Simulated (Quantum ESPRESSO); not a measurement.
## BaF2 (Frankdicksonite): functionals and potentials for phonons

Aim: how far do the phonons of BaF2 (Frankdicksonite) hang on the functional and the potentials?

Calculated with Quantum ESPRESSO 7.5; DFT LDA, scalar-relativistic, plane waves, PseudoDojo norm-conserving pseudopotentials.

This is a report of a sequence of runs, with most program output left out.

### 1. The structure

The structure is cubic, space group Fm-3m (No. 225). Conventional cell: a = 6.200 Å, b = 6.200 Å, c = 6.200 Å, α = 90.00°, β = 90.00°, γ = 90.00°. Nearest to Ba lie 8 F at 2.68 Å. Nearest to F lie 4 Ba at 2.68 Å. Farther neighbours and most contacts between anions are not listed.

As a file:

```cif
data_structure
_symmetry_space_group_name_H-M 'Fm-3m'
_symmetry_Int_Tables_number 225
_cell_length_a 6.2001
_cell_length_b 6.2001
_cell_length_c 6.2001
_cell_angle_alpha 90.000
_cell_angle_beta 90.000
_cell_angle_gamma 90.000
_cell_volume 238.34
loop_
_atom_site_label
_atom_site_type_symbol
_atom_site_symmetry_multiplicity
_atom_site_Wyckoff_symbol
_atom_site_fract_x
_atom_site_fract_y
_atom_site_fract_z
_atom_site_occupancy
Ba1 Ba 4 a 0.00000 0.00000 0.00000 1
F1 F 8 c 0.25000 0.75000 0.75000 1
```

### 2. A first look

A cheap run with smearing and empty bands tells whether the crystal has a gap, which decides between fixed occupations and smearing later on.

probe.in reads:

```
&control
   calculation = 'scf'
   prefix = 'x'
   outdir = './tmp'
   pseudo_dir = './pseudo'
   tprnfor = .true.
   tstress = .true.
   verbosity = 'high'
/
&system
   ibrav = 0
   nat = 3
   ntyp = 2
   ecutwfc = 84.0
   occupations = 'smearing'
   smearing = 'gaussian'
   degauss = 0.01
/
&electrons
   conv_thr = 1.0d-07
   mixing_beta = 0.7
   electron_maxstep = 100
/
ATOMIC_SPECIES
 Ba    137.3270  Ba.upf
 F      18.9984  F.upf
CELL_PARAMETERS angstrom
     0.000000000    3.100050000    3.100050000
     3.100050000    0.000000000    3.100050000
     3.100050000    3.100050000    0.000000000
ATOMIC_POSITIONS crystal
 Ba     0.000000000   0.000000000   0.000000000
 F      0.250000000   0.250000000   0.250000000
 F      0.750000000   0.750000000   0.750000000
K_POINTS automatic
 6 6 6 0 0 0
```

Launch:

```bash
$ OMP_NUM_THREADS=1 mpirun -n 4 pw.x -nk 4 -in probe.in > probe.out
```

It took 11 s on 4 MPI ranks of Intel Xeon at 2.70GHz, shared host.

Numbers from this step:

```
volume per atom   : 19.86 Å³
pressure          : -4.15 GPa
gap on the k-mesh : 6.451 eV
```

A gap of 6.5 eV opens on this mesh, so the crystal is taken as an insulator; the start stands at -4.2 GPa.

### 3. Relaxing the cell and atoms

The relaxation runs at a cutoff a fifth above that of the response, since stress converges more slowly with the basis than frequencies do. Forces and stress are brought to rest with tight thresholds.

relax.in reads:

```
&control
   calculation = 'vc-relax'
   prefix = 'x'
   outdir = './tmp'
   pseudo_dir = './pseudo'
   tprnfor = .true.
   tstress = .true.
   forc_conv_thr = 2.0d-05
   etot_conv_thr = 1.0d-07
   nstep = 40
/
&system
   ibrav = 0
   nat = 3
   ntyp = 2
   ecutwfc = 101
   occupations = 'fixed'
   nbnd = 14
/
&electrons
   conv_thr = 1.0d-11
   mixing_beta = 0.7
   electron_maxstep = 100
/
&ions
/
&cell
   press_conv_thr = 0.2
/
ATOMIC_SPECIES
 Ba    137.3270  Ba.upf
 F      18.9984  F.upf
CELL_PARAMETERS angstrom
     0.000000000    3.100050000    3.100050000
     3.100050000    0.000000000    3.100050000
     3.100050000    3.100050000    0.000000000
ATOMIC_POSITIONS crystal
 Ba     0.000000000   0.000000000   0.000000000
 F      0.250000000   0.250000000   0.250000000
 F      0.750000000   0.750000000   0.750000000
K_POINTS automatic
 6 6 6 0 0 0
```

Launch:

```bash
$ OMP_NUM_THREADS=1 mpirun -n 4 pw.x -nk 4 -in relax.in > relax.out
```

Wall time 74 s (4 MPI ranks); 4.9 min of CPU time.

The steps of the relaxation:

```csv
step,energy less that of the first step (eV),largest force (eV/Å),pressure (GPa),volume (Å³)
1,0.0000,0.0000,-4.15,59.58
2,-0.0281,0.0000,-3.02,58.33
3,-0.0519,0.0000,-1.05,56.49
4,-0.0547,0.0000,0.10,55.55
5,-0.0547,0.0000,0.00,55.64
6,-0.0547,0.0000,0.00,55.63
7,-0.0546,0.0000,-0.01,55.63
```

```csv
"conventional cell, symmetrised",before,after,change
a (Å),6.200,6.060,-2.3 %
b (Å),6.200,6.060,-2.3 %
c (Å),6.200,6.060,-2.3 %
volume (Å³/atom),19.86,18.54,-6.6 %
```

Final coordinates:

```xyz
3
Lattice="0.0000 3.0300 3.0300 3.0300 0.0000 3.0300 3.0300 3.0300 0.0000" Properties=species:S:1:pos:R:3 pbc="T T T"
Ba    0.0000    0.0000    0.0000
F     1.5150    1.5150    1.5150
F     4.5450    4.5450    4.5450
```

The last row of the table of steps is pw.x's closing run on a basis chosen anew for the final cell, so its energy can jump.

Numbers from this step:

```
volume per atom   : 18.54 Å³
pressure          : -0.006000 GPa
gap on the k-mesh : 6.750 eV
```

The volume changes by -6.6 % from the cell with which this run began.

### 4. Ground state

Perturbation theory inherits every error of the wavefunctions, so the threshold is set near the limit of the arithmetic. With a gap, occupations are fixed, which also allows the response to an electric field.

scf.in reads:

```
&control
   calculation = 'scf'
   prefix = 'x'
   outdir = './tmp'
   pseudo_dir = './pseudo'
   tprnfor = .true.
   tstress = .true.
/
&system
   ibrav = 0
   nat = 3
   ntyp = 2
   ecutwfc = 84.0
   occupations = 'fixed'
   nbnd = 14
/
&electrons
   conv_thr = 1.0d-12
   mixing_beta = 0.7
   electron_maxstep = 100
/
ATOMIC_SPECIES
 Ba    137.3270  Ba.upf
 F      18.9984  F.upf
CELL_PARAMETERS angstrom
     0.000000000    3.029968066    3.029968066
     3.029968066    0.000000000    3.029968066
     3.029968066    3.029968066    0.000000000
ATOMIC_POSITIONS crystal
 Ba     0.000000000   0.000000000   0.000000000
 F      0.250000000   0.250000000   0.250000000
 F      0.750000000   0.750000000   0.750000000
K_POINTS automatic
 6 6 6 0 0 0
```

Launch:

```bash
$ OMP_NUM_THREADS=1 mpirun -n 4 pw.x -nk 4 -in scf.in > scf.out
```

Run time: 13 s. Hardware: 4 MPI ranks.

Read from the output:

| Quantity | Value |
| --- | --- |
| pressure | -0.008 GPa |

The cell stands at -0.008 GPa, close enough for phonons.

### 5. Zone-centre response

At q = 0 one unit cell holds all displacements; symmetry groups them into irreducible representations that are solved one by one. The response to a field gives ε∞ and the Born charges, which polar modes need.

ph.in reads:

```
phonons
&inputph
   prefix = 'x'
   outdir = './tmp'
   fildyn = 'g.dyn'
   tr2_ph = 1.0d-18
   epsil = .true.
/
0.000000000000 0.000000000000 0.000000000000
```

Launch:

```bash
$ OMP_NUM_THREADS=1 mpirun -n 4 ph.x -nk 4 -in ph.in > ph.out
```

The job ended after 4.5 min (4 MPI ranks).

This step gave:

```yaml
miss_of_the_charge_sum_rule: 4.10e-4 e
largest_acoustic_frequency_at_the_zone_centre_before_the_sum_rule: 1.88 cm⁻¹
highest_optical_zone_centre_mode_no_lo_to_term: 258.8 cm⁻¹
lowest_optical_zone_centre_mode: 202.2 cm⁻¹
mean_high_frequency_dielectric_constant: 2.449
largest_born_charge_in_size_third_of_the_trace: 2.617 e
```

Born charge (rows field, columns displacement), before the sum rule (e), principal values of the symmetric part by kind of site:

```csv
atom,atoms with these values,low,middle,high,mean
Ba1,1,2.62,2.62,2.62,2.62
F2,2,-1.31,-1.31,-1.31,-1.31
```

In full for Ba1:

```
2.62 0.00 0.00
0.00 2.62 0.00
0.00 0.00 2.62
```

High-frequency dielectric tensor:

```
2.45 0.00 0.00
0.00 2.45 0.00
0.00 0.00 2.45
```

The acoustic modes at Γ come out as far as 1.9 cm⁻¹ from zero, where they should vanish, a small numerical error; the Born charges miss their sum rule by 4.1e-4 e, which is good.

### 6. Zone-centre analysis

A rigid shift of the crystal must cost nothing, but grids and finite bases break this; the acoustic sum rule is imposed before the matrix is diagonalised again. With Born charges the intensities follow, and the static dielectric tensor.

dynmat.in reads:

```
&input
   fildyn = 'g.dyn'
   asr = 'simple'
   fileig = 'dynmat.eig'
   lperm = .true.
/
```

Launch:

```bash
$ dynmat.x -in dynmat.in > dynmat.out
```

The job ended after 0.73 s (1 thread).

This step gave:

* highest optical zone-centre mode (no LO-TO term): 258.7 cm⁻¹
* mean static dielectric constant: 7.428

Unit eigenvectors of the mass-weighted matrix after the sum rule; no LO-TO term. Modes at Γ, with each element's share of the kinetic energy:

```csv
mode,frequency (cm⁻¹),symmetry,Ba %,F %
1,0.0,acoustic,78,22
2,0.0,acoustic,78,22
3,0.0,acoustic,78,22
4,202.2,T1u,22,78
5,202.2,T1u,22,78
6,202.2,T1u,22,78
7,258.7,T2g,0,100
8,258.7,T2g,0,100
9,258.7,T2g,0,100
```

Displacements in mode 5 (202.2 cm⁻¹), the largest set to 1:
```
Ba1  0.01  0.01 -0.28
F2  -0.02 -0.02  1.00
F3  -0.02 -0.02  1.00
```

Displacements in mode 9 (258.7 cm⁻¹), the largest set to 1:
```
Ba1  0.00  0.00  0.00
F2   0.17  1.00  0.04
F3  -0.17 -1.00 -0.04
```

Degenerate modes summed, no LO-TO term. Infrared lines, with heights relative to the strongest:

```csv
position (cm⁻¹),lines merged,label,"IR intensity, relative"
202,3,T1u,100
259,3,T2g,0.0
```

Static dielectric tensor (ions relaxed, fixed cell):

```
7.43 0.00 0.00
0.00 7.43 0.00
0.00 0.00 7.43
```

The rule moves no optical mode by more than 0.1 cm⁻¹.

### 7. Modes along a direction of q (1 0 0)

A longitudinal polar mode sets up a macroscopic field that stiffens it; the term hangs on the direction from which q goes to zero.

dynmat.in reads:

```
&input
   fildyn = 'g.dyn'
   asr = 'simple'
   fileig = 'dynmat.eig'
   q(1) = 1.0
   q(2) = 0.0
   q(3) = 0.0
/
```

Launch:

```bash
$ dynmat.x -in dynmat.in > dynmat.out
```

The job ended after 0.74 s (1 thread).

This step gave:

- highest mode moved by the LO-TO term: 352.1 cm⁻¹

Zone-centre frequencies as printed; negative means imaginary. Modes:

```csv
mode,frequency (cm⁻¹)
1,0
2,0
3,0
4,202.2
5,202.2
6,258.7
7,258.7
8,258.7
9,352.1
```

The field moves one mode, from 202 to 352 cm⁻¹; the others stay.

### 8. Relaxing the cell and atoms, PBE, PseudoDojo NC

Each level has its own equilibrium cell, and frequencies belong to that cell.

The potential files change with the level, under the same file names as before.

This step: DFT PBE, scalar-relativistic, plane waves, PseudoDojo norm-conserving pseudopotentials (Quantum ESPRESSO 7.5).

Changes to relax.in since step 3:

```diff
@@ -33,5 +33,5 @@
 CELL_PARAMETERS angstrom
-     0.000000000    3.100050000    3.100050000
-     3.100050000    0.000000000    3.100050000
-     3.100050000    3.100050000    0.000000000
+     0.000000000    3.029968066    3.029968066
+     3.029968066    0.000000000    3.029968066
+     3.029968066    3.029968066    0.000000000
 ATOMIC_POSITIONS crystal
```

Launch:

```bash
$ OMP_NUM_THREADS=1 mpirun -n 4 pw.x -nk 4 -in relax.in > relax.out
```

It took 95 s on 4 MPI ranks; 6.3 min of CPU time.

Relaxation path:

```csv
step,energy less that of the first step (eV),largest force (eV/Å),pressure (GPa),volume (Å³)
1,0.0000,0.0000,6.60,55.63
2,-0.0622,0.0000,4.00,57.53
3,-0.0988,0.0000,1.58,59.66
4,-0.1067,0.0000,0.17,61.14
5,-0.1068,0.0000,0.01,61.32
6,-0.1068,0.0000,0.00,61.33
7,-0.1071,0.0000,0.00,61.33
```

```csv
"conventional cell, symmetrised",before,after,change
a (Å),6.060,6.260,+3.3 %
b (Å),6.060,6.260,+3.3 %
c (Å),6.060,6.260,+3.3 %
volume (Å³/atom),18.54,20.44,+10.2 %
```

Final coordinates:

```
Ba F
1.0
     0.00000    3.13001    3.13001
     3.13001    0.00000    3.13001
     3.13001    3.13001    0.00000
Ba F
1 2
Direct
  0.00000 0.00000 0.00000
  0.25000 0.25000 0.25000
  0.75000 0.75000 0.75000
```

Read from the output:

| Item | Value |
| --- | --- |
| volume per atom | 20.44 Å³ |
| pressure | 0.002 GPa |
| gap on the k-mesh | 6.696 eV |

The volume changes by +10.2 % from the cell with which this run began.

### 9. Ground state, PBE, PseudoDojo NC

Changes to scf.in since step 4:

```diff
@@ -25,5 +25,5 @@
 CELL_PARAMETERS angstrom
-     0.000000000    3.029968066    3.029968066
-     3.029968066    0.000000000    3.029968066
-     3.029968066    3.029968066    0.000000000
+     0.000000000    3.130014476    3.130014476
+     3.130014476    0.000000000    3.130014476
+     3.130014476    3.130014476    0.000000000
 ATOMIC_POSITIONS crystal
```

Launch:

```bash
$ OMP_NUM_THREADS=1 mpirun -n 4 pw.x -nk 4 -in scf.in > scf.out
```

It took 15 s on 4 MPI ranks; 60 s of CPU time.

Read from the output:

```yaml
pressure: -0.001 GPa
```

### 10. Zone-centre response, PBE, PseudoDojo NC

It starts from a fresh copy of the ground state of step 9.

ph.in is that of step 5.

Launch:

```bash
$ OMP_NUM_THREADS=1 mpirun -n 4 ph.x -nk 4 -in ph.in > ph.out
```

Run time: 4.4 min. Hardware: 4 MPI ranks; 18 min of CPU time.

This step gave:

```
miss of the charge sum rule                                       : 3.50e-4 e
largest acoustic frequency at the zone centre before the sum rule : -1.81 cm⁻¹
highest optical zone-centre mode (no LO-TO term)                  : 232.8 cm⁻¹
lowest optical zone-centre mode                                   : 166.4 cm⁻¹
mean high-frequency dielectric constant                           : 2.322
largest Born charge in size (third of the trace)                  : 2.569 e
```

Born charge (rows field, columns displacement), before the sum rule (e), principal values of the symmetric part by kind of site:

```csv
atom,atoms with these values,low,middle,high,mean
Ba1,1,2.57,2.57,2.57,2.57
F2,2,-1.28,-1.28,-1.28,-1.28
```

In full for F2:

```
-1.28  0.00  0.00
 0.00 -1.28  0.00
 0.00  0.00 -1.28
```

The acoustic modes at Γ come out as far as 1.8 cm⁻¹ from zero, where they should vanish, a small numerical error; the Born charges miss their sum rule by 3.5e-4 e, which is good.

### 11. Modes with the sum rule, PBE, PseudoDojo NC

dynmat.in reads:

```
&input
   fildyn = 'g.dyn'
   asr = 'simple'
   fileig = 'dynmat.eig'
   lperm = .true.
/
```

Launch:

```bash
$ dynmat.x -in dynmat.in > dynmat.out
```

The job ended after 0.73 s (1 thread).

This step gave:

```
mean static dielectric constant : 8.749
```

Unit eigenvectors of the mass-weighted matrix after the sum rule; no LO-TO term. The modes at Γ (shares of kinetic energy by element, %):

```csv
mode,frequency (cm⁻¹),symmetry,Ba %,F %
1,0.0,acoustic,78,22
2,0.0,acoustic,78,22
3,0.0,acoustic,78,22
4,166.4,T1u,22,78
5,166.4,T1u,22,78
6,166.4,T1u,22,78
7,232.8,T2g,0,100
8,232.8,T2g,0,100
9,232.8,T2g,0,100
```

Displacements in mode 4 (166.4 cm⁻¹), the largest set to 1:
```
Ba1 -0.05 -0.02 -0.28
F2   0.17  0.06  1.00
F3   0.17  0.06  1.00
```

Displacements in mode 9 (232.8 cm⁻¹), the largest set to 1:
```
Ba1  0.00  0.00  0.00
F2   0.00  0.00  1.00
F3   0.00  0.00 -1.00
```

With PBE and PseudoDojo NC the highest optical mode lies at 233 cm⁻¹, -10.0 % from the first level, in a cell 10.2 % larger.

### 12. A frozen mode, PBE, PseudoDojo NC

The atoms are moved along one mode, by 0.015 Å at most in any Cartesian component, and the restoring forces give its frequency without the response code: a check of the response kernel of this functional.

frozen.in reads:

```
&control
   calculation = 'scf'
   prefix = 'x'
   outdir = './tmp'
   pseudo_dir = './pseudo'
   tprnfor = .true.
/
&system
   ibrav = 0
   nat = 3
   ntyp = 2
   ecutwfc = 84.0
   occupations = 'fixed'
   nbnd = 14
/
&electrons
   conv_thr = 1.0d-11
   mixing_beta = 0.7
   electron_maxstep = 100
/
ATOMIC_SPECIES
 Ba    137.3270  Ba.upf
 F      18.9984  F.upf
CELL_PARAMETERS angstrom
     0.000000000    3.130014476    3.130014476
     3.130014476    0.000000000    3.130014476
     3.130014476    3.130014476    0.000000000
ATOMIC_POSITIONS crystal
 Ba     0.000000000   0.000000000   0.000000000
 F      0.252396155   0.252396155   0.247603845
 F      0.747603845   0.747603845   0.752396155
K_POINTS automatic
 6 6 6 0 0 0
```

Launch:

```bash
$ OMP_NUM_THREADS=1 mpirun -n 4 pw.x -nk 4 -in frozen.in > frozen.out
```

It took 25 s on 4 MPI ranks.

Read from the output:

| Property | Result |
| --- | --- |
| gap on the k-mesh | 6.693 eV |
| frequency from the forces | 232.8 cm⁻¹ |
| frequency from linear response | 232.8 cm⁻¹ |

The forces give 232.8 cm⁻¹ against 232.8 cm⁻¹ from linear response after the sum rule.

### 13. A frozen mode, PBE, PseudoDojo NC

Changes to frozen.in since step 12:

```diff
@@ -28,5 +28,5 @@
 ATOMIC_POSITIONS crystal
- Ba     0.000000000   0.000000000   0.000000000
- F      0.252396155   0.252396155   0.247603845
- F      0.747603845   0.747603845   0.752396155
+ Ba    -0.000595077  -0.000730789   0.000508847
+ F      0.252151094   0.252641216   0.248160095
+ F      0.752151094   0.752641216   0.748160095
 K_POINTS automatic
```

Run time: 70 s. Hardware: 4 MPI ranks; 4.6 min of CPU time.

Numbers from this step:

```yaml
gap_on_the_k_mesh: 6.696 eV
frequency_from_the_forces: 166.4 cm⁻¹
frequency_from_linear_response: 166.4 cm⁻¹
```

The forces give 166.4 cm⁻¹ against 166.4 cm⁻¹ from linear response after the sum rule.

### 14. Modes along a direction of q (0 0 1)

dynmat.in reads:

```
&input
   fildyn = 'g.dyn'
   asr = 'simple'
   fileig = 'dynmat.eig'
   q(1) = 0.0
   q(2) = 0.0
   q(3) = 1.0
/
```

Launch:

```bash
$ dynmat.x -in dynmat.in > dynmat.out
```

Run time: 0.77 s. Hardware: 1 thread.

This step gave:

- highest mode moved by the LO-TO term: 323 cm⁻¹

Zone-centre frequencies as printed; negative means imaginary. Modes:

```csv
mode,frequency (cm⁻¹)
1,0
2,0
3,0
4,166.4
5,166.4
6,232.8
7,232.8
8,232.8
9,323
```

The field moves one mode, from 166 to 323 cm⁻¹; the others stay.

### 15. Relaxing the cell and atoms, PBEsol, PseudoDojo NC

The potential files change with the level, under the same file names as before.

This step: DFT PBEsol, scalar-relativistic, plane waves, PseudoDojo norm-conserving pseudopotentials (Quantum ESPRESSO 7.5).

relax.in is that of step 8.

Launch:

```bash
$ OMP_NUM_THREADS=1 mpirun -n 4 pw.x -nk 4 -in relax.in > relax.out
```

Run time: 74 s. Hardware: 4 MPI ranks.

The steps of the relaxation:

```csv
step,energy less that of the first step (eV),largest force (eV/Å),pressure (GPa),volume (Å³)
1,0.0000,0.0000,3.13,55.63
2,-0.0141,0.0000,1.96,56.53
3,-0.0225,0.0000,0.78,57.52
4,-0.0243,0.0000,0.04,58.19
5,-0.0243,0.0000,0.00,58.23
6,-0.0243,0.0000,0.00,58.23
7,-0.0244,0.0000,0.00,58.23
```

```csv
"conventional cell, symmetrised",before,after,change
a (Å),6.060,6.153,+1.5 %
b (Å),6.060,6.153,+1.5 %
c (Å),6.060,6.153,+1.5 %
volume (Å³/atom),18.54,19.41,+4.7 %
```

The relaxed structure:

```cif
data_structure
_symmetry_space_group_name_H-M 'P 1'
_symmetry_Int_Tables_number 1
_cell_length_a 4.3507
_cell_length_b 4.3507
_cell_length_c 4.3507
_cell_angle_alpha 60.000
_cell_angle_beta 60.000
_cell_angle_gamma 60.000
_cell_volume 58.23
loop_
_atom_site_label
_atom_site_type_symbol
_atom_site_fract_x
_atom_site_fract_y
_atom_site_fract_z
_atom_site_occupancy
Ba1 Ba 0.00000 0.00000 0.00000 1
F2 F 0.25000 0.25000 0.25000 1
F3 F 0.75000 0.75000 0.75000 1
```

This step gave:

```yaml
volume_per_atom: 19.41 Å³
pressure: 0.003000 GPa
gap_on_the_k_mesh: 6.798 eV
```

The volume changes by +4.7 % from the cell with which this run began.

### 16. Ground state, PBEsol, PseudoDojo NC

Changes to scf.in since step 9:

```diff
@@ -25,5 +25,5 @@
 CELL_PARAMETERS angstrom
-     0.000000000    3.130014476    3.130014476
-     3.130014476    0.000000000    3.130014476
-     3.130014476    3.130014476    0.000000000
+     0.000000000    3.076432961    3.076432961
+     3.076432961    0.000000000    3.076432961
+     3.076432961    3.076432961    0.000000000
 ATOMIC_POSITIONS crystal
```

Launch:

```bash
$ OMP_NUM_THREADS=1 mpirun -n 4 pw.x -nk 4 -in scf.in > scf.out
```

Run time: 9.4 s. Hardware: 4 MPI ranks; 36 s of CPU time.

Numbers from this step:

```yaml
pressure: 0 GPa
```

(Continued in part 2 of 2.)

[Host names and launcher messages were left out of these logs when they were recorded.]

[Logs are printed without paths, hosts, clocks, repeated set-up lines and the standing remarks that a program may print on its own settings, such as how far it seeks lower states.]

[Hosts, paths, dates, database ids (printed as entryN), source tags and the programs' standing remarks are cut or masked in the printed files.]
